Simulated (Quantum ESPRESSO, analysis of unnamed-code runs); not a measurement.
Records of electronic-structure calculations.

### YPO4 (I4_1/amd):H_i (+1), modes by finite differences (Quantum ESPRESSO)

The cell holds 49 atoms: 8 Y, 8 P, 32 O and 1 H. Its edges and angles: a = 9.025 Å, b = 9.025 Å, c = 9.592 Å, α = 57.9°, β = 57.9°, γ = 64.2°. It derives from YPO4. Nearest the centre at fractional (0.839, 0.286, 0.911): H49 at 0.78 Å, O35 at 1.53 Å, O28 at 1.62 Å, O17 at 1.95 Å, O40 at 1.95 Å, Y1 at 2.32 Å, Y8 at 2.37 Å, P12 at 2.76 Å. The cell carries charge +1.

* method: Quantum ESPRESSO plane-wave DFT, LDA-PW92, JTH 2.0 LDA potentials; relaxation of all atoms of a defect supercell at fixed charge in a uniform background (and 2 further levels or steps)
* program: Quantum ESPRESSO 7.5 and analysis of the unnamed code runs 0.2.0
* settings of one run: cutoff 544.228 eV, 168 bands, valence P: 5.0, Y: 11.0, O: 6.0, H: 1.0 e, potential kinds P: paw, Y: paw, O: paw, H: paw
* cost: 25 runs, 25 min in all on 4 MPI ranks of Arm Neoverse N1, shared host (the runs of this entry)
* notes: The cell carries charge +1 in a uniform background. The program’s warnings: negative rho. Limits: harmonic modes at zero temperature, one cell at the zone centre, and LDA-PW92’s own bond lengths, which move frequencies by a few per cent; hydrogen in a bridge or a short hydrogen bond is strongly anharmonic, and modes on the outer displaced atoms depend on the cut.
* atoms displaced: 4
* highest modes: 2385, 1311, 1005, 847 cm⁻¹
* highest mode lies on: H49, share 0.93

The highest mode lies at 2385 cm⁻¹, with a share of 0.93 on H49. In the relaxed cell the nearest neighbours of H49 are O35 at 1.06 Å, O28 at 1.59 Å and P15 at 2.16 Å.

[Hosts, paths, dates, database ids (printed as entryN), source tags and the programs' standing remarks are cut or masked in the printed files.]
